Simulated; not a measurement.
**Cd_i (6-fold void) (−1) in a 72-atom cell of CdSe (P6_3mc)**

One charge state (−1) of a self-interstitial in CdSe (P6_3mc), run in a cell of 72 host atoms with 1 Cd put in.

Program: an electronic-structure code. Level of theory: plane-wave PAW DFT, r2SCAN; relaxation and single points of a defect supercell at fixed charge in a uniform background. Results are calculated unless marked as measured.

### 1. The starting structure

The cell holds 73 atoms: 37 Cd and 36 Se. Its edges and angles: a = 13.023 Å, b = 13.023 Å, c = 14.159 Å, α = 90.0°, β = 90.0°, γ = 120.0°. It derives from CdSe (space group P6_3mc). Nearest the centre at fractional (0.667, 0.667, 0.344): Cd73 at 0.00 Å, Cd66 at 2.84 Å, Se68 at 2.84 Å, Cd42 at 2.84 Å, Se44 at 2.84 Å, Cd34 at 2.84 Å, Se36 at 2.84 Å, Se67 at 3.34 Å. The cell carries charge −1.

Known beforehand: the electronic dielectric constant, (8.02, 8.02, 8.09), and the static one, (11.43, 11.43, 12.09), computed on the host (DFPT, PBEsol, on the r2SCAN cell), and a cell off the functional's own equilibrium shifts the ionic part.

The cell's shortest repeat is 13.0 Å.

Spin is on, and the cell's moment is fixed at 1 μB.

### 2. Geometry, r2SCAN

Random displacements of about 0.05 Å break the site symmetry at the start, so that the relaxation can reach a distorted minimum if there is one. Forces are taken at one point at (¼, ¼, ¼). The cell holds 1 electron more than the neutral one, with a uniform background that keeps it neutral on the whole. The electron count is odd, so at least one spin is unpaired; this run locks the moment at 1 μB.

Input file qm1_M1.relax/input.yaml:

```yaml
crystal:
  lattice:
    - [13.02269516, 0.0, 0.0]
    - [-6.51134758, 11.27798483, 0.0]
    - [0.0, 0.0, 14.15932694]
  atoms:
    - { symbol: Cd, position: [0.11111111, 0.22222222, 2.861e-05] }
    - { symbol: Cd, position: [0.22222222, 0.11111111, 0.25002861] }
    - { symbol: Se, position: [0.11111111, 0.22222222, 0.18797139] }
    - { symbol: Se, position: [0.22222222, 0.11111111, 0.43797139] }
    - { symbol: Cd, position: [0.11111111, 0.22222222, 0.50002861] }
    - { symbol: Cd, position: [0.22222222, 0.11111111, 0.75002861] }
    - { symbol: Se, position: [0.11111111, 0.22222222, 0.68797139] }
    - { symbol: Se, position: [0.22222222, 0.11111111, 0.93797139] }
    - { symbol: Cd, position: [0.11111111, 0.55555556, 2.861e-05] }
    - { symbol: Cd, position: [0.22222222, 0.44444444, 0.25002861] }
    - { symbol: Se, position: [0.11111111, 0.55555556, 0.18797139] }
    - { symbol: Se, position: [0.22222222, 0.44444444, 0.43797139] }
    - { symbol: Cd, position: [0.11111111, 0.55555556, 0.50002861] }
    - { symbol: Cd, position: [0.22222222, 0.44444444, 0.75002861] }
    - { symbol: Se, position: [0.11111111, 0.55555556, 0.68797139] }
    - { symbol: Se, position: [0.22222222, 0.44444444, 0.93797139] }
    - { symbol: Cd, position: [0.11111111, 0.88888889, 2.861e-05] }
    - { symbol: Cd, position: [0.22222222, 0.77777778, 0.25002861] }
    - { symbol: Se, position: [0.11111111, 0.88888889, 0.18797139] }
    - { symbol: Se, position: [0.22222222, 0.77777778, 0.43797139] }
    - { symbol: Cd, position: [0.11111111, 0.88888889, 0.50002861] }
    - { symbol: Cd, position: [0.22222222, 0.77777778, 0.75002861] }
    - { symbol: Se, position: [0.11111111, 0.88888889, 0.68797139] }
    - { symbol: Se, position: [0.22222222, 0.77777778, 0.93797139] }
    - { symbol: Cd, position: [0.44444444, 0.22222222, 2.861e-05] }
    - { symbol: Cd, position: [0.55555556, 0.11111111, 0.25002861] }
    - { symbol: Se, position: [0.44444444, 0.22222222, 0.18797139] }
    - { symbol: Se, position: [0.55555556, 0.11111111, 0.43797139] }
    - { symbol: Cd, position: [0.44444444, 0.22222222, 0.50002861] }
    - { symbol: Cd, position: [0.55555556, 0.11111111, 0.75002861] }
    - { symbol: Se, position: [0.44444444, 0.22222222, 0.68797139] }
    - { symbol: Se, position: [0.55555556, 0.11111111, 0.93797139] }
    - { symbol: Cd, position: [0.44444444, 0.55555556, 2.861e-05] }
    - { symbol: Cd, position: [0.55555556, 0.44444444, 0.25002861] }
    - { symbol: Se, position: [0.44444444, 0.55555556, 0.18797139] }
    - { symbol: Se, position: [0.55555556, 0.44444444, 0.43797139] }
    - { symbol: Cd, position: [0.44444444, 0.55555556, 0.50002861] }
    - { symbol: Cd, position: [0.55555556, 0.44444444, 0.75002861] }
    - { symbol: Se, position: [0.44444444, 0.55555556, 0.68797139] }
    - { symbol: Se, position: [0.55555556, 0.44444444, 0.93797139] }
    - { symbol: Cd, position: [0.44444444, 0.88888889, 2.861e-05] }
    - { symbol: Cd, position: [0.55555556, 0.77777778, 0.25002861] }
    - { symbol: Se, position: [0.44444444, 0.88888889, 0.18797139] }
    - { symbol: Se, position: [0.55555556, 0.77777778, 0.43797139] }
    - { symbol: Cd, position: [0.44444444, 0.88888889, 0.50002861] }
    - { symbol: Cd, position: [0.55555556, 0.77777778, 0.75002861] }
    - { symbol: Se, position: [0.44444444, 0.88888889, 0.68797139] }
    - { symbol: Se, position: [0.55555556, 0.77777778, 0.93797139] }
    - { symbol: Cd, position: [0.77777778, 0.22222222, 2.861e-05] }
    - { symbol: Cd, position: [0.88888889, 0.11111111, 0.25002861] }
    - { symbol: Se, position: [0.77777778, 0.22222222, 0.18797139] }
    - { symbol: Se, position: [0.88888889, 0.11111111, 0.43797139] }
    - { symbol: Cd, position: [0.77777778, 0.22222222, 0.50002861] }
    - { symbol: Cd, position: [0.88888889, 0.11111111, 0.75002861] }
    - { symbol: Se, position: [0.77777778, 0.22222222, 0.68797139] }
    - { symbol: Se, position: [0.88888889, 0.11111111, 0.93797139] }
    - { symbol: Cd, position: [0.77777778, 0.55555556, 2.861e-05] }
    - { symbol: Cd, position: [0.88888889, 0.44444444, 0.25002861] }
    - { symbol: Se, position: [0.77777778, 0.55555556, 0.18797139] }
    - { symbol: Se, position: [0.88888889, 0.44444444, 0.43797139] }
    - { symbol: Cd, position: [0.77777778, 0.55555556, 0.50002861] }
    - { symbol: Cd, position: [0.88888889, 0.44444444, 0.75002861] }
    - { symbol: Se, position: [0.77777778, 0.55555556, 0.68797139] }
    - { symbol: Se, position: [0.88888889, 0.44444444, 0.93797139] }
    - { symbol: Cd, position: [0.77777778, 0.88888889, 2.861e-05] }
    - { symbol: Cd, position: [0.88888889, 0.77777778, 0.25002861] }
    - { symbol: Se, position: [0.77777778, 0.88888889, 0.18797139] }
    - { symbol: Se, position: [0.88888889, 0.77777778, 0.43797139] }
    - { symbol: Cd, position: [0.77777778, 0.88888889, 0.50002861] }
    - { symbol: Cd, position: [0.88888889, 0.77777778, 0.75002861] }
    - { symbol: Se, position: [0.77777778, 0.88888889, 0.68797139] }
    - { symbol: Se, position: [0.88888889, 0.77777778, 0.93797139] }
    - { symbol: Cd, position: [0.666667, 0.666667, 0.344] }
  host:
    repeats: [3, 3, 2]
    atoms:
      - { symbol: Cd, position: [0.33333333, 0.66666667, 5.722e-05] }
      - { symbol: Cd, position: [0.66666667, 0.33333333, 0.50005722] }
      - { symbol: Se, position: [0.33333333, 0.66666667, 0.37594278] }
      - { symbol: Se, position: [0.66666667, 0.33333333, 0.87594278] }
total_charge: -1
basis:
  ecutwfc: 500
  xc_grid: 2
hamiltonian:
  xc: r2scan
  pseudopotentials: { kind: paw, paw: { folder: soft_1 } }
kpoints:
  mp_grid: { grid: [1, 1, 1], shift: [0.25, 0.25, 0.25] }
magnetization:
  spin_polarized: true
  initial_magnetization: 1
  spin_locking: { lock_magnetization: hard }
scf:
  occupations: { method: fixed }
  max_iter: 100
output:
  forces: true
  charged_corrections:
    epsilon: [8.02, 8.02, 8.09]
    static_epsilon: [11.43, 11.43, 12.09]
    defect_position: [0.666667, 0.666667, 0.344]
relax:
  f_tol: 0.02
  max_steps: 80
  random_displacement: { amplitude: 0.05, seed: 2427 }
checkpoint:
  write: "../qm1_M1.relax.run"
  compress: false
  write_wavefunctions: true
  write_every: 100000
```

Launch:

```bash
$ dft run input.yaml --threads 32 --pin off --max-ram 56524MiB --backend cuda --events-out ev --progress --plain --runs-dir out --max-vram 78GiB
```

Numbers of over 12 decimals in the logs are rounded to 6 here.

Output:

```text
[... repeated set-up lines and file paths are left out, and long positions are rounded to six places ...]
Warning: This run holds its total moment fixed (magnetization.spin_locking.lock_magnetization: hard) and mixes its density by anderson or broyden (scf.mixing.algorithm, typed or taken by auto). [...]
Engine: dft, aarch64-unknown-linux-gnu
Pseudopotentials: kind: paw
Pseudopotential: Cd, paw, valence charge 20, recommended cutoff 500 eV (meta_gga), soft_1/Cd.paw
Pseudopotential: Se, paw, valence charge 16, recommended cutoff 500 eV (meta_gga), soft_1/Se.paw
Functional definition: r2SCAN
  parameter k0 = 0.174
  parameter k1 = 0.065
  parameter a1 = 4.9479
  exchange = r2scan_x(k0 = k0, k1 = k1, a1 = a1)
  correlation = r2scan_c
[...]
Crystal: 73 atoms, lattice volume = 2079.577 Å³
Basis set: ecut = 500 eV, 52785 PW (Γ), exchange–correlation on 192×192×216 points (8 copies of the dense FFT grid, shifted against one another)
Bands: 791, of which v1, the nominal top of the filled ones, is band 659 counted from 1 (658 counted from 0)
Symmetry: 1 space group operations
k-points: 1
Non-local potential: Cd, projectors of the file, l = 0: 3, l = 1: 2, l = 2: 2, l = 3: 1
Non-local potential: Se, projectors of the file, l = 0: 2, l = 1: 2, l = 2: 3, l = 3: 1
PAW form: soft (Blöchl's): semilocal exchange-correlation on the pseudo side does not see the compensation charge
PAW frozen core: Cd, regenerated for the run's functional (the file was generated under x = pbe(κ = 0.804, μ = 0.219515), c = pbe(β = 0.066725))
PAW frozen core: Se, regenerated for the run's functional (the file was generated under x = pbe(κ = 0.804, μ = 0.219515), c = pbe(β = 0.066725))
PAW one-centre angular grid: Cd, 590 points (default); XC on 160 Gauss nodes
PAW one-centre angular grid: Se, 590 points (default); XC on 160 Gauss nodes
Initial density: superposition of atomic densities (chi_scale 0.1, normalization cell, long waves kept (reshape's long-wave potential 0.24 eV rms))
Starting moments: Σ|m| = 1 μB on 73 of 73 sites
Initial wavefunctions: pseudopotential atomic-orbital guess
[...]
Functional: x = r2scan, c = r2scan; τ floored in thin density (d = 2e-4 eV/Å³)
SCF iter   1: F=—  HF=-503196.710140 eV  |F-HF|=—  |Δ(HF+E_count)|=         —  Δρ=2.52e-2 (↑2.52e-2 ↓2.51e-2)  dr2=5.33e1  dr2_τ=3.37e-2  dr2_m=1.94e-2  M=1.000 μB ∫|m|=1.015 μB  β_m=1.20  ethr=3.10e-3  ⟨swp⟩=4.0  Hψ=4446  notcnv=0  defer=258
preconditioner: auto → Resta (q_TF=auto, 2.528 Å⁻¹)  ε∞=3.5  [insulator: Δε(μ)=0.292 eV  Ē_g=13.155 eV  n_scr=562 (ndim 8)  ℏωp=20.9 eV  f_vac=0.170  ε∞_Penn≈3.5]
spin=Collinear: Resta preconditioning applied to the charge; magnetization (m = ρ↑ − ρ↓) channel mixes plain (no charge-response kernel on spin).
SCF iter   2: F=—  HF=-503186.298034 eV  |F-HF|=—  |Δ(HF+E_count)|=    1.04e1  Δρ=1.57e-2 (↑1.55e-2 ↓1.57e-2)  dr2=1.80e1  dr2_τ=1.45e-1  dr2_m=5.51e-4  M=1.000 μB ∫|m|=1.055 μB  β_m=1.20  ethr=3.10e-3  ⟨swp⟩=2.5  Hψ=2356  notcnv=0  defer=256  κ⁻¹=1.0e0(r=1)
[...]
SCF iter  11: F=-503181.935898 eV  HF=-503181.935895 eV  |F-HF|=3.41e-6  |Δ(HF+E_count)|=   1.01e-5  Δρ=1.31e-5 (↑1.23e-5 ↓1.31e-5)  dr2=8.47e-6  dr2_τ=6.24e-8  dr2_m=4.79e-8  M=1.000 μB ∫|m|=1.081 μB  ethr=7.59e-10  ⟨swp⟩=3.0  Hψ=4038  notcnv=0
SCF 1 converged in 11 iterations: F = -503181.935898 eV  dr2 = 8.47e-6
  greatest PAW one-centre occupation: 1.002 electrons in one spin orbital (limit 2), on the Cd atom at site 72 (counted from 0), in its partial waves of l = 0
relax step   1: F+E_penalty+E_count = -503181.93589813 eV  Δ(F+E_penalty+E_count) = +0.000e0 eV  max|allowed force component| = 9.224e-1 eV/Å  Δτ_max = 0.0000 Å  (11 SCF iters, dr2 threshold 1.00e-5 eV, accepted)
[... the SCF cycles and remarks between the steps are left out from here to the last step ...]
relax step   2: F+E_penalty+E_count = -503182.68688235 eV  Δ(F+E_penalty+E_count) = -7.510e-1 eV  max|allowed force component| = 3.904e-1 eV/Å  Δτ_max = 0.1986 Å  (8 SCF iters, dr2 threshold 5.32e-5 eV, accepted)
relax step   3: F+E_penalty+E_count = -503182.82155005 eV  Δ(F+E_penalty+E_count) = -1.347e-1 eV  max|allowed force component| = 5.239e-2 eV/Å  Δτ_max = 0.0782 Å  (8 SCF iters, dr2 threshold 9.52e-6 eV, accepted)
relax step   4: F+E_penalty+E_count = -503182.82495848 eV  Δ(F+E_penalty+E_count) = -3.408e-3 eV  max|allowed force component| = 2.924e-2 eV/Å  Δτ_max = 0.0269 Å  (10 SCF iters, accepted)
[...]
SCF 5 converged in 9 iterations: F = -503182.825960 eV  dr2 = 5.99e-8
relax step   5: F+E_penalty+E_count = -503182.82596037 eV  Δ(F+E_penalty+E_count) = -1.002e-3 eV  max|allowed force component| = 1.331e-2 eV/Å  Δτ_max = 0.0159 Å  (9 SCF iters, accepted)
[...]
SCF 6 converged in 2 iterations: F = -503182.825960 eV  dr2 = 4.02e-8
[...]
SCF converged after 2 iterations
[...]
- { symbol: Cd, position: [0.109087, 0.888720, 0.000318] }
    - { symbol: Cd, position: [0.222011, 0.777658, 0.250291] }
    - { symbol: Se, position: [0.110960, 0.888915, 0.188456] }
    - { symbol: Se, position: [0.222057, 0.777889, 0.437990] }
    - { symbol: Cd, position: [0.120432, 0.893994, 0.507632] }
    - { symbol: Cd, position: [0.221603, 0.775544, 0.754560] }
    - { symbol: Se, position: [0.113794, 0.889992, 0.694147] }
    - { symbol: Se, position: [0.221335, 0.777291, 0.941526] }
    - { symbol: Cd, position: [0.444847, 0.224199, 0.000444] }
    - { symbol: Cd, position: [0.555951, 0.111109, 0.250753] }
    - { symbol: Se, position: [0.444347, 0.221734, 0.188594] }
    - { symbol: Se, position: [0.555424, 0.111256, 0.438557] }
    - { symbol: Cd, position: [0.439252, 0.212688, 0.507916] }
    - { symbol: Cd, position: [0.558066, 0.111705, 0.754323] }
    - { symbol: Se, position: [0.443006, 0.219279, 0.694325] }
    - { symbol: Se, position: [0.555936, 0.111675, 0.941305] }
    - { symbol: Cd, position: [0.440962, 0.554605, -0.005514] }
    - { symbol: Cd, position: [0.555683, 0.443186, 0.246844] }
    - { symbol: Se, position: [0.438907, 0.552691, 0.181139] }
    - { symbol: Se, position: [0.551002, 0.432709, 0.445170] }
    - { symbol: Cd, position: [0.443434, 0.554987, 0.500854] }
    - { symbol: Cd, position: [0.555850, 0.443681, 0.748638] }
    - { symbol: Se, position: [0.444184, 0.555042, 0.688259] }
    - { symbol: Se, position: [0.555156, 0.444670, 0.936470] }
    - { symbol: Cd, position: [0.444406, 0.888777, 0.000106] }
    - { symbol: Cd, position: [0.555226, 0.778396, 0.244703] }
    - { symbol: Se, position: [0.443813, 0.889453, 0.188267] }
    - { symbol: Se, position: [0.549171, 0.783523, 0.442751] }
    - { symbol: Cd, position: [0.439285, 0.893536, 0.506787] }
    - { symbol: Cd, position: [0.555668, 0.777582, 0.748224] }
    - { symbol: Se, position: [0.443313, 0.889957, 0.693285] }
    - { symbol: Se, position: [0.554624, 0.777900, 0.935953] }
    - { symbol: Cd, position: [0.778600, 0.223124, 0.000593] }
    - { symbol: Cd, position: [0.889844, 0.112067, 0.248867] }
    - { symbol: Se, position: [0.777198, 0.221580, 0.188290] }
    - { symbol: Se, position: [0.888294, 0.110121, 0.436995] }
    - { symbol: Cd, position: [0.777671, 0.222116, 0.498773] }
    - { symbol: Cd, position: [0.890195, 0.112201, 0.747359] }
    - { symbol: Se, position: [0.777008, 0.221532, 0.686658] }
    - { symbol: Se, position: [0.890008, 0.114188, 0.934777] }
    - { symbol: Cd, position: [0.778499, 0.554745, -0.005416] }
    - { symbol: Cd, position: [0.890032, 0.443261, 0.248669] }
    - { symbol: Se, position: [0.780973, 0.551970, 0.181273] }
    - { symbol: Se, position: [0.888997, 0.443984, 0.436942] }
    - { symbol: Cd, position: [0.779333, 0.554890, 0.502417] }
    - { symbol: Cd, position: [0.890975, 0.443005, 0.748420] }
    - { symbol: Se, position: [0.778597, 0.554813, 0.689549] }
    - { symbol: Se, position: [0.890121, 0.443330, 0.935747] }
    - { symbol: Cd, position: [0.778064, 0.892102, -0.006353] }
    - { symbol: Cd, position: [0.889090, 0.777750, 0.245883] }
    - { symbol: Se, position: [0.780376, 0.895162, 0.180351] }
    - { symbol: Se, position: [0.900749, 0.782458, 0.444089] }
    - { symbol: Cd, position: [0.778135, 0.889260, 0.500516] }
    - { symbol: Cd, position: [0.889787, 0.777611, 0.748756] }
    - { symbol: Se, position: [0.777981, 0.888688, 0.687985] }
    - { symbol: Se, position: [0.888364, 0.778084, 0.936559] }
    - { symbol: Cd, position: [0.666383, 0.666725, 0.347854] }
```

It took 19 s on 1 × NVIDIA GB200 with 32 threads of Arm Neoverse V2, shared host; peak memory 6.6 GiB; 54 s of CPU time.

The steps of the relaxation:

| step | energy less that of the first step (eV) | largest force component (eV/Å) |
| --- | --- | --- |
| 1 | 0.0000 | 0.9224 |
| 2 | -0.7510 | 0.3904 |
| 3 | -0.8857 | 0.0524 |
| 4 | -0.8891 | 0.0292 |
| 5 | -0.8901 | 0.0133 |

The atoms that moved most (Å, from the sites as typed, ahead of the random displacement):

| atom | dx | dy | dz | length |
| --- | --- | --- | --- | --- |
| Se36 | 0.017 | -0.132 | 0.100 | 0.166 |
| Se68 | 0.124 | 0.053 | 0.085 | 0.159 |
| Cd29 | -0.006 | -0.107 | 0.110 | 0.153 |
| Se44 | -0.121 | 0.065 | 0.066 | 0.152 |
| Cd21 | 0.088 | 0.058 | 0.106 | 0.150 |
| Cd45 | -0.098 | 0.053 | 0.094 | 0.145 |
| Se67 | -0.007 | 0.071 | -0.110 | 0.131 |
| Se59 | 0.065 | -0.040 | -0.097 | 0.123 |

The largest force component ends at 0.0133 eV/Å, within the tolerance of 0.02 eV/Å. The energy fell by 0.89 eV, counted from the randomly displaced start.

Neighbours of Cd73 at the end:

| atom | distance (Å) |
| --- | --- |
| Cd66 | 2.897 |
| Cd34 | 2.899 |
| Cd42 | 2.907 |
| Se44 | 2.961 |
| Se68 | 2.974 |
| Se36 | 2.977 |
| Cd69 | 3.312 |
| Cd37 | 3.319 |
| Cd61 | 3.349 |

(Continued in part 2 of 2.)

[Logs are printed without paths, hosts, clocks, repeated set-up lines and the standing remarks that a program may print on its own settings, such as how far it seeks lower states.]

[Hosts, paths, dates, database ids (printed as entryN), source tags and the programs' standing remarks are cut or masked in the printed files.]

[A defect's name tells the site on which it was built; relaxed atoms can leave that site.]

[For some hosts the program warned that the k-mesh of the response run may be too coarse for force constants and the static dielectric constant; such warnings are not shown here.]
